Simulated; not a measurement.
# TiAu (Pm-3m): a soft mode frozen in

Aim: this structure of TiAu (Pm-3m) is to be tested for unstable modes, and one is followed downhill.

Calculated with an electronic-structure code; DFT PBEsol, scalar-relativistic, plane waves, PAW; PAW set soft_1.

### 1. The starting structure

It takes space group Pm-3m (No. 221, cubic). The conventional cell has a = 3.222 Å, b = 3.222 Å, c = 3.222 Å, α = 90.00°, β = 90.00°, γ = 90.00°. Nearest to Ti lie 8 Au at 2.79 Å. Au has 8 Ti at 2.79 Å nearest. Farther neighbours are not listed.

### 2. The dispersion

The cell comes from relaxations at this level that are not shown. Stability and thermal properties need the whole zone. Linear response on a 4×4×4 q mesh gives force constants as far as a supercell of that size would.

The input, input.yaml:

```yaml
crystal:
  lattice:
    - [3.2221917161, 0.0, 0.0]
    - [0.0, 3.2221917161, 0.0]
    - [0.0, 0.0, 3.2221917161]
  atoms:
    - { symbol: Ti, position: [0.5, 0.5, 0.5], spin: 0.53 }
    - { symbol: Au, position: [0.0, 0.0, 0.0] }
kpoints:
  mp_grid: { grid: [16, 16, 16] }
hamiltonian:
  xc: pbesol
  pseudopotentials: { kind: paw, paw: { folder: soft_1 }, xc_functional: pbe }
scf:
  occupations: { method: gaussian, width: 0.15 }
output:
  eigenvalues: true
  populations: true
magnetization:
  spin_polarized: true
phonons:
  method: dfpt
  qmesh: [4, 4, 4]
  temperatures: { t_max: 1000, t_step: 50 }
  qpath:
    path:
      - [[0.0, 0.0, 0.0], [0.0, 0.5, 0.0], [0.5, 0.5, 0.0], [0.0, 0.0, 0.0], [0.5, 0.5, 0.5], [0.0, 0.5, 0.0]]
      - [[0.5, 0.5, 0.5], [0.5, 0.5, 0.0]]
    npoints: 10
```

Command:

```sh
> dft run input.yaml --threads 4 --pin off --max-ram 10240MiB --backend cpu --events-out ev --progress --plain --runs-dir out
```

Numbers of over 12 decimals in the logs are rounded to 6 here.

Output:

```text
Engine: dft, x86_64-unknown-linux-gnu
Pseudopotentials: kind: paw
Pseudopotential: Ti, paw, valence charge 12, recommended cutoff 420 eV (normal), soft_1/Ti.paw
Pseudopotential: Au, paw, valence charge 19, recommended cutoff 420 eV (normal), soft_1/Au.paw
Functional definition: PBEsol
  exchange = pbesol_x
  correlation = pbesol_c
Crystal: 2 atoms, lattice volume = 33.454 Å³
Basis set: ecut = 420 eV, 619 PW (Γ), exchange–correlation on 48×48×48 points (8 copies of the dense FFT grid, shifted against one another)
Bands: 20, of which v1, the nominal top of the filled ones, is band 16 counted from 1 (15 counted from 0)
Symmetry: 48 space group operations
Space group: Pm-3m (ITA 221), of the structure as read, at distance tolerance 3.2e-5 Å
Magnetic group: BNS 221.92 (UNI 1594), of the structure as read, at distance tolerance 3.2e-5 Å
k-points: 165 of 4096
Non-local potential: Ti, projectors of the file, l = 0: 3, l = 1: 2, l = 2: 3, l = 3: 1
Non-local potential: Au, projectors of the file, l = 0: 3, l = 1: 2, l = 2: 2, l = 3: 1
PAW form: soft (Blöchl's): semilocal exchange-correlation on the pseudo side does not see the compensation charge
PAW frozen core: Ti, regenerated for the run's functional, and the local potential with it (the file was generated under x = pbe(κ = 0.804, μ = 0.219515), c = pbe(β = 0.066725))
PAW frozen core: Au, regenerated for the run's functional, and the local potential with it (the file was generated under x = pbe(κ = 0.804, μ = 0.219515), c = pbe(β = 0.066725))
PAW one-centre angular grid: Ti, 590 points (default); XC on 64 Gauss nodes
PAW one-centre angular grid: Au, 590 points (default); XC on 64 Gauss nodes
Initial density: superposition of atomic densities (chi_scale 0.1, normalization cell, long waves kept (reshape's long-wave potential 0.00 eV rms))
Starting moments: Σ|m| = 0.53 μB on 1 of 2 sites
Initial wavefunctions: pseudopotential atomic-orbital guess
Functional: x = pbesol(κ = 0.804, μ = 0.123457), c = pbesol(β = 0.046)
SCF 1 converged in 14 iterations: F = -15483.447733 eV  dr2 = 4.74e-12
  greatest PAW one-centre occupation: 1.000 electrons in one spin orbital (limit 2), on the Au atom at site 1 (counted from 0), in its partial waves of l = 0
a single point of the input's cell can leave the moments in the input for a lower state (scf.lower_state_search): this run first made a single point of its cell. This run's own SCFs start from the density of the state that the single point found, with the moments in the input. The single point stayed on the moments in the input.
Initial density: read from a saved state, or passed on in memory by an earlier SCF of this step, an earlier step, the calling program or the single point that the run made first
Stability of the state it starts from, as read at its close in the collinear treatment: not read negative (Ritz values of 1 − χ₀K, real part plus size of imaginary part, from 0.30 to 0.39, by its mixing steps under the symmetry group of the SCF that read it); its run was given moments
Starting moments: Σ|m| = 0.53 μB on 1 of 2 sites; this step starts from the density that it was given
iter 1 solved again at ethr=2.87e-9 eV; its pass at ethr=3.10e-3 eV (dr2=8.91e-7 eV) is discarded
SCF iter   1: F=—  HF=-15483.447732 eV  |F-HF|=—  |Δ(HF+E_count)|=         —  Δρ=2.12e-7 (↑2.12e-7 ↓1.99e-7)  dr2=5.49e-12  dr2_m=1.06e-11  M=0.667 μB ∫|m|=0.669 μB  β_m=0.65  ethr=2.87e-9  ⟨swp⟩=3.8  Hψ=47235  notcnv=0
eigensolver tolerance schedule: the retry pair's looser diagonalisation over-reported the residual by 162318.65 of it (diagonalisation noise at 0.18 of the residual, at the tolerance the schedule requests for it); recorded, not acted on — ethr = c·dr2/N_el stays at c = 1.0e-1
preconditioner: auto → none  [metal: Δε(μ)=0.005 eV  Ē_g=6.106 eV  σ=0.150 eV  W_gap=0.02  n_scr=6 (ndim 8)  ℏωp=24.9 eV  f_vac=0.000  D(μ)=2.94/eV (n_scr^D=32)]
SCF iter   2: F=—  HF=-15483.447733 eV  |F-HF|=—  |Δ(HF+E_count)|=   5.30e-8  Δρ=1.47e-7 (↑1.43e-7 ↓1.47e-7)  dr2=7.53e-12  dr2_m=4.35e-12  M=0.667 μB ∫|m|=0.669 μB  β_m=0.54  ethr=1.00e-12  ⟨swp⟩=2.6  Hψ=12277  notcnv=0
SCF iter   3: F=-15483.447733 eV  HF=-15483.447733 eV  |F-HF|=5.46e-12  |Δ(HF+E_count)|=    0.00e0  Δρ=8.14e-8 (↑4.76e-8 ↓8.14e-8)  dr2=4.01e-12  dr2_m=8.30e-13  M=0.667 μB ∫|m|=0.669 μB  ethr=1.00e-12  ⟨swp⟩=4.0  Hψ=26781  notcnv=0
SCF 2 converged in 3 iterations: F = -15483.447733 eV  dr2 = 4.01e-12
iter 1 solved again at ethr=4.93e-9 eV; its pass at ethr=3.10e-3 eV (dr2=1.53e-6 eV) is discarded
SCF iter   1: F=—  HF=-15483.447733 eV  |F-HF|=—  |Δ(HF+E_count)|=         —  Δρ=1.35e-7 (↑1.25e-7 ↓1.35e-7)  dr2=1.65e-11  dr2_m=1.02e-12  M=0.667 μB ∫|m|=0.669 μB  β_m=0.30  ethr=4.93e-9  ⟨swp⟩=3.3  Hψ=45650  notcnv=0
eigensolver tolerance schedule: the retry pair's looser diagonalisation over-reported the residual by 92645.61 of it (diagonalisation noise at 0.17 of the residual, at the tolerance the schedule requests for it); recorded, not acted on — ethr = c·dr2/N_el stays at c = 1.0e-1
SCF iter   2: F=—  HF=-15483.447733 eV  |F-HF|=—  |Δ(HF+E_count)|=   9.38e-9  Δρ=1.26e-7 (↑1.26e-7 ↓8.48e-8)  dr2=1.34e-11  dr2_m=9.95e-13  M=0.667 μB ∫|m|=0.669 μB  β_m=0.24  ethr=1.00e-12  ⟨swp⟩=2.8  Hψ=13036  notcnv=0
SCF iter   3: F=-15483.447733 eV  HF=-15483.447733 eV  |F-HF|=3.64e-12  |Δ(HF+E_count)|=  1.82e-12  Δρ=6.07e-8 (↑6.00e-8 ↓6.07e-8)  dr2=8.11e-13  dr2_m=7.65e-13  M=0.667 μB ∫|m|=0.669 μB  ethr=1.00e-12  ⟨swp⟩=1.3  Hψ=14787  notcnv=0
SCF 3 converged in 3 iterations: F = -15483.447733 eV  dr2 = 8.11e-13
phonons: the bands overlap, so this run is a metal and interpolates without the dipole-dipole term. If the crystal is really an insulator or semiconductor, its LO-TO splitting is missing
NSCF: frozen V_eff on 165 k-points
WARN: eigensolver did not converge in 2 slots of this pass, the one above among them; of largest residual over every band (σ=↑ k=164): 1 band(s) unlocked (lowest unlocked band 19, counted from 0; max residual 9.15e-6 eV among the unlocked bands, 9.15e-6 eV over every band); of lowest unlocked band (σ=↑ k=164): band 19
NSCF: frozen V_eff on 405 k-points
DFPT response loops at q = (0, 0, 0) (fractional): preconditioner auto → Kerker (q_TF=auto, 2.694 Å⁻¹) (partly filled bands, converged f_vac=0.000); β = 1.00, the filter's whole step (`scf.mixing.beta` (0.30) is not read by the response loops under this deck's `scf.mixing.preconditioner`; to damp them name `kerker` or `kerker_dos`, under which they read `scf.mixing.beta`, and type it under 1.00, their step now; both keys bind the ground state too); Broyden in place of MSR1
NSCF: frozen V_eff on 2592 k-points
DFPT response loops at q = (0, 0, 0.25) (fractional): mixed as the last ones told, above
NSCF: frozen V_eff on 1458 k-points
DFPT response loops at q = (0, 0, -0.5) (fractional): mixed as the last ones told, above
NSCF: frozen V_eff on 4608 k-points
DFPT response loops at q = (0, 0.25, 0.25) (fractional): mixed as the last ones told, above
NSCF: frozen V_eff on 2592 k-points
DFPT response loops at q = (0, 0.25, -0.5) (fractional): mixed as the last ones told, above
NSCF: frozen V_eff on 1458 k-points
DFPT response loops at q = (0, -0.5, -0.5) (fractional): mixed as the last ones told, above
NSCF: frozen V_eff on 4352 k-points
DFPT response loops at q = (0.25, 0.25, 0.25) (fractional): mixed as the last ones told, above
NSCF: frozen V_eff on 4608 k-points
DFPT response loops at q = (0.25, 0.25, -0.5) (fractional): mixed as the last ones told, above
NSCF: frozen V_eff on 2592 k-points
DFPT response loops at q = (0.25, -0.5, -0.5) (fractional): mixed as the last ones told, above
NSCF: frozen V_eff on 810 k-points
DFPT response loops at q = (-0.5, -0.5, -0.5) (fractional): mixed as the last ones told, above
SCF converged after 3 iterations
Magnetization: 0.6675 μB (15.8337 up, 15.1663 down)
Absolute magnetization: 0.6687 μB (∫|ρ↑−ρ↓|, with the PAW one-centre terms)
Spin contamination: 0.0043 ħ² per cell (⟨S²⟩ above its minimum at these occupations)
Per-site moments (μB) at R_I (Å): [(0.478628, 1.151081), (0.057815, 1.151081)]
Free energy (F): -15483.447733 eV
Harris-Foulkes:  -15483.447733 eV  (|F-HF|=5.46e-12)
Internal energy: -15483.414677 eV  (E = F + TS)
E sigma→0 (E₀):  -15483.431205 eV
Entropy (-TS):   -0.033055 eV (-16.528 meV/atom)
Fermi energy:    17.746605 eV
--- Per-component energies (eV) ---
  E_band       = -387.770645
  E_kinetic    = 857.019348
  E_local      = -2664.153947  (includes V_loc(G=0)·N_el)
  E_nonlocal   = 160.312967
  E_hartree    = 1117.348699
  E_xc         = -330.371099
  E_vxc        = -407.402124  (∫ρ·V_xc dr)
  E_paw        = -10605.324413  (= ΣΔE_a)
  E_vpaw       = -568.245705  (= ΣTr[D̂ρ^β])
  E_aug_tail   = 0.001491  (compensation charges beyond the density's cutoff)
  E_ewald      = -4018.696635
  E_core_change = 0.448912  (= ΣΔE_core)
  E_smearing   = -0.033055  (= −TS)
  E_closure    = -0.000000  (closes the sum)
  Σ components = -15483.447733   (vs F -15483.447733, Δ=0.00e0)
--- Band table (eV; the first three rows and the last of 330) ---
  k-point 0 ↑: bands = [... 12 lower, 13.3122, 13.3122, 17.8020, 17.8020, 19.6662, 19.6662, 19.6662, 24.5060]
  k-point 1 ↑: bands = [... 12 lower, 13.2963, 13.3234, 17.7614, 17.8143, 19.5572, 19.5572, 19.6452, 24.1297]
  k-point 2 ↑: bands = [... 12 lower, 13.2512, 13.3555, 17.6447, 17.8385, 19.2810, 19.2810, 19.5853, 23.2300]
  k-point 164 ↓: bands = [... 12 lower, 14.4951, 15.8773, 15.8773, 15.8773, 20.2309, 20.4108, 20.4108, 25.5831]
--- Phonons (Γ-DFPT): 2 representative perturbations + reference (Σ response iterations 6) ---
  ASR residual: 5.234e-5 → 0.000e0 eV/Å²; symmetrization residual: 5.441e-7 eV/Å²
  ASR residual per site (eV/Å²): 2.19e-5 5.23e-5
  Γ frequencies (cm⁻¹): 0.00 0.00 0.00 140.04 140.04 140.04
--- Phonons (arbitrary-q DFPT): 10 irreducible q on the 4×4×4 mesh ---
  q = [0.0000, 0.0000, 0.0000] (star 1, of the zone-centre solve; hermiticity 3.92e-7, symmetrization 1.02e-11): -0.00 0.00 0.00 140.04 140.04 140.04
  q = [0.0000, 0.0000, 0.2500] (star 6, 4 solved perturbations in 4032 linear systems a pass and spin channel, the states on 1296 of 4096 k-point pairs; hermiticity 1.75e-6, symmetrization 1.21e-12): 44.64 44.64 58.50 157.92 157.92 186.36
  q = [0.0000, 0.0000, -0.5000] (star 3, 4 solved perturbations in 2268 linear systems a pass and spin channel, the states on 729 of 4096 k-point pairs; hermiticity 1.25e-13, symmetrization 2.54e-13): 50.97 51.65 51.65 183.43 183.43 224.35
  q = [0.0000, 0.2500, 0.2500] (star 12, 4 solved perturbations in 7056 linear systems a pass and spin channel, the states on 2304 of 4096 k-point pairs; hermiticity 2.88e-6, symmetrization 3.67e-13): -45.63 45.67 54.25 158.54 191.44 203.58
  q = [0.0000, 0.2500, -0.5000] (star 12, 6 solved perturbations on 1296 of 4096 k-point pairs; hermiticity 1.14e-6, symmetrization 4.93e-14): -67.36 -19.43 42.17 165.03 205.13 220.61
  q = [0.0000, -0.5000, -0.5000] (star 3, 4 solved perturbations in 2268 linear systems a pass and spin channel, the states on 729 of 4096 k-point pairs; hermiticity 3.58e-7, symmetrization 2.09e-12): -80.84 -80.84 30.06 144.29 220.00 220.00
  q = [0.2500, 0.2500, 0.2500] (star 8, 2 solved perturbations on 2176 of 4096 k-point pairs; hermiticity 2.99e-7, symmetrization 1.94e-12): -27.00 32.52 32.52 194.19 194.19 195.82
  q = [0.2500, 0.2500, -0.5000] (star 12, 4 solved perturbations in 7056 linear systems a pass and spin channel, the states on 2304 of 4096 k-point pairs; hermiticity 1.38e-6, symmetrization 7.78e-13): -69.25 -35.10 59.65 190.73 199.95 215.99
  q = [0.2500, -0.5000, -0.5000] (star 6, 4 solved perturbations in 4032 linear systems a pass and spin channel, the states on 1296 of 4096 k-point pairs; hermiticity 1.31e-6, symmetrization 1.15e-12): -52.21 -52.21 49.25 175.94 211.85 211.85
  q = [-0.5000, -0.5000, -0.5000] (star 1, 2 solved perturbations on 405 of 4096 k-point pairs; hermiticity 5.49e-13, symmetrization 2.97e-12): 43.33 43.33 43.33 205.69 205.69 205.69
  sum rule: each row above includes the acoustic sum rule's correction from the zone centre's row sums; it moved no ω² by more than (0.35 cm⁻¹)²
  mesh force constants: q→R imaginary residual 4.48e-18; ASR residual 5.234e-5 → 0.000e0 eV/Å²; symmetrization residual 7.105e-15 eV/Å²
  interpolated dispersion: 62 rows × 6 modes
  density of states and harmonic sums: on the 20×20×20 q-mesh, interpolated from the force constants of a 4×4×4 supercell (no non-analytic term)
  largest difference from the sums on the solved wave vectors: F 3.16e-2 eV, S 3.72e-5 and C_V 6.15e-6 eV/K
  zero-point energy: 0.040255 eV/cell   skipped modes (ω ≤ 0): 355, of them read as no rigid motion or as one in doubt: 352 (1.326e0 modes/cell left out, lowest -80.84 cm⁻¹)   left out of the sums: 2.21e-1 of the cell's modes: C_V's classical limit lies that fraction below 3 k_B per atom; for a crystal, a wire or a layer, F and S can be off by more, and a phonons.interpolated_qmesh denser along its periods is the remedy for the sampling
--- Löwdin populations: 2 sites ---
  site symbol       q [e]    m [muB]
     0     Ti     11.8533     0.6080
     1     Au     18.7186     0.0294
  spilling = 0.013810 (of n_electrons = 31.000000)
```

Wall time 32 min (4 threads of Intel Xeon Platinum 8259CL at 2.50GHz (Skylake/Cascade Lake), shared host); peak memory 6.5 GiB.

Numbers from this step:

```yaml
magnetization: 0.6675 μB
absolute_magnetization: 0.6687 μB
site_moments: 0.4786, 0.05782 μB
volume_per_atom: 16.73 Å³
gap_on_the_k_mesh: 0 eV
sum_rule_residual_before_enforcement: 5.23e-5 eV/Å²
lowest_frequency_on_the_path: -80.84 cm⁻¹
point_group: m-3m
highest_frequency_on_the_path_or_at_a_solved_wavevector: 224.4 cm⁻¹
highest_optical_mode_at_the_zone_centre_no_lo_to_term: 140.0 cm⁻¹
lowest_optical_zone_centre_mode: 140.0 cm⁻¹
lowest_mode_on_the_q_mesh_acoustic_modes_at_gamma_apart: -80.84 cm⁻¹
```

Frequencies (cm⁻¹) solved at each irreducible wavevector; negative means imaginary. Frequencies by wavevector, by row:

```tsv
q in reciprocal lattice units	star	mode 1	mode 2	mode 3	mode 4	mode 5	mode 6
0 0 0	1	0	0	0	140	140	140
0 0 0.25	6	44.6	44.6	58.5	157.9	157.9	186.4
0 0 -0.5	3	51	51.6	51.6	183.4	183.4	224.3
0 0.25 0.25	12	-45.6	45.7	54.2	158.5	191.4	203.6
0 0.25 -0.5	12	-67.4	-19.4	42.2	165	205.1	220.6
0 -0.5 -0.5	3	-80.8	-80.8	30.1	144.3	220	220
0.25 0.25 0.25	8	-27	32.5	32.5	194.2	194.2	195.8
0.25 0.25 -0.5	12	-69.2	-35.1	59.6	190.7	199.9	216
0.25 -0.5 -0.5	6	-52.2	-52.2	49.2	175.9	211.8	211.8
-0.5 -0.5 -0.5	1	43.3	43.3	43.3	205.7	205.7	205.7
```

Interpolated from a 4×4×4 q mesh. Phonon branches along the path, in cm⁻¹:

```tsv
point	branch 1	branch 2	branch 3	branch 4	branch 5	branch 6
Γ	0	0	0	140	140	140
halfway	45	45	58	158	158	186
X	51	52	52	183	183	224
halfway	-67	-19	42	165	205	221
M	-81	-81	30	144	220	220
halfway	-46	46	54	158	191	204
Γ	0	0	0	140	140	140
halfway	-27	32	32	194	194	196
R	43	43	43	206	206	206
halfway	-69	-35	60	191	200	216
X	51	52	52	183	183	224
jump to R	43	43	43	206	206	206
halfway	-52	-52	49	176	212	212
M	-81	-81	30	144	220	220
```

The phonon branches as a text plot (rows in cm⁻¹):

```
    218 |      **************                      *******   ****
    205 |    **    **     ****           ************     ***
    193 |   *     *          **        *****      ******   *
    180 |      ****           *      ***               ***  **
    167 |    **    *           *     **
    154 | ***       ***  ********   *                         **
    142 |***           **       ****                            *
    129 |
    116 |
    104 |
     91 |
     78 |
     65 |    *                **    ***             ***
     53 |   *******          *  *                ***   *** ***
     40 | ***    *****   *******   *   * ********      ** *   **
     27 | **       *  ***  **   **   ****    *   *              *
     15 |*                       * **                 *
      2 |                        **              *
    -11 |                       *                          *
    -24 |                      *        *         *  *
    -36 |         *           *             *     ***  *    *
    -49 |           *     *  *           ***                 *
    -62 |          * *   * **                      *  *
    -74 |           *******                         **        ***
         Γ      X      M          Γ            R        X|R     M
```

Symmetry leaves 10 wavevectors to solve. The lowest mode among them, the acoustic zeros apart, lies at q = (0, -0.5, -0.5) and is imaginary, 80.8i cm⁻¹, so the energy falls along it.

### 3. The mode frozen in, largest atomic shift 0 Å

The mode followed lies at q = (0, -0.5, -0.5) with frequency 80.8i cm⁻¹ and is 2-fold degenerate, the softest among the wavevectors solved. At small amplitude the distorted cell has space group no. 51 by a symmetry search on the positions. The undistorted cell that holds it gives the zero of energy on the same k mesh.

System of this step: TiAu. Symmetry: Pm-3m, No. 221, cubic system. The conventional cell has a = 3.222 Å, b = 3.222 Å, c = 3.222 Å, α = 90.00°, β = 90.00°, γ = 90.00°. Ti has 8 Au at 2.79 Å nearest. Nearest to Au lie 8 Ti at 2.79 Å. Farther neighbours are not listed.

input.yaml, the sections that differ from step 2:

```yaml
crystal:
  lattice:
    - [-3.2221917161, 0.0, 0.0]
    - [0.0, -3.2221917161, -3.2221917161]
    - [0.0, -3.2221917161, 3.2221917161]
  atoms:
    - { symbol: Ti, position: [0.5, 0.0, 0.5], spin: 0.53 }
    - { symbol: Ti, position: [0.5, 0.5, 0.0], spin: 0.53 }
    - { symbol: Au, position: [0.0, 0.5, 0.5] }
    - { symbol: Au, position: [0.0, 1.0, 0.0] }
kpoints:
  mp_grid: { grid: [14, 10, 10] }
output:
  forces: true
  stress: true
  eigenvalues: true
  populations: true
# hamiltonian, scf, magnetization: as in step 2
# phonons: removed
```

Output:

```text
[...]
Crystal: 4 atoms, lattice volume = 66.909 Å³
Basis set: ecut = 420 eV, 1275 PW (Γ), exchange–correlation on 48×64×64 points (8 copies of the dense FFT grid, shifted against one another)
Bands: 38, of which v1, the nominal top of the filled ones, is band 31 counted from 1 (30 counted from 0)
Symmetry: 32 space group operations
[...]
k-point 167 ↓: bands = [... 27 lower, 15.7487, 17.4944, 17.4944, 17.4952, 17.4952, 18.8153, 18.8153, 19.9673, ... 3 higher]
--- Löwdin populations: 4 sites ---
  site symbol       q [e]    m [muB]
     0     Ti     11.8530     0.6220
     1     Ti     11.8530     0.6220
     2     Au     18.7181     0.0317
     3     Au     18.7181     0.0317
  spilling = 0.013834 (of n_electrons = 62.000000)
[key lines of the parts left out:]
SCF converged after 12 iterations
Magnetization: 1.3678 μB (31.6839 up, 30.3161 down)
Free energy (F): -30966.895346 eV
Fermi energy:    17.750012 eV
P = ⅓ Tr σ = -0.0022 GPa (-0.022 kbar)
```

It took 32 s on 4 threads; peak memory 0.91 GiB.

This step gave:

- magnetization: 1.368 μB
- absolute magnetization: 1.370 μB
- site moments: 0.4886, 0.4886, 0.06078, 0.06078 μB
- pressure: -0.002223 GPa
- energy from the undistorted cell: 0 meV/atom

The cell carries a net spin moment of 1.37 μB and an absolute one of 1.37 μB.

[end of part 1 of 3]

[Logs are printed without paths, hosts, clocks, repeated set-up lines and the standing remarks that a program may print on its own settings, such as how far it seeks lower states.]

[Hosts, paths, dates, database ids (printed as entryN), source tags and the programs' standing remarks are cut or masked in the printed files.]
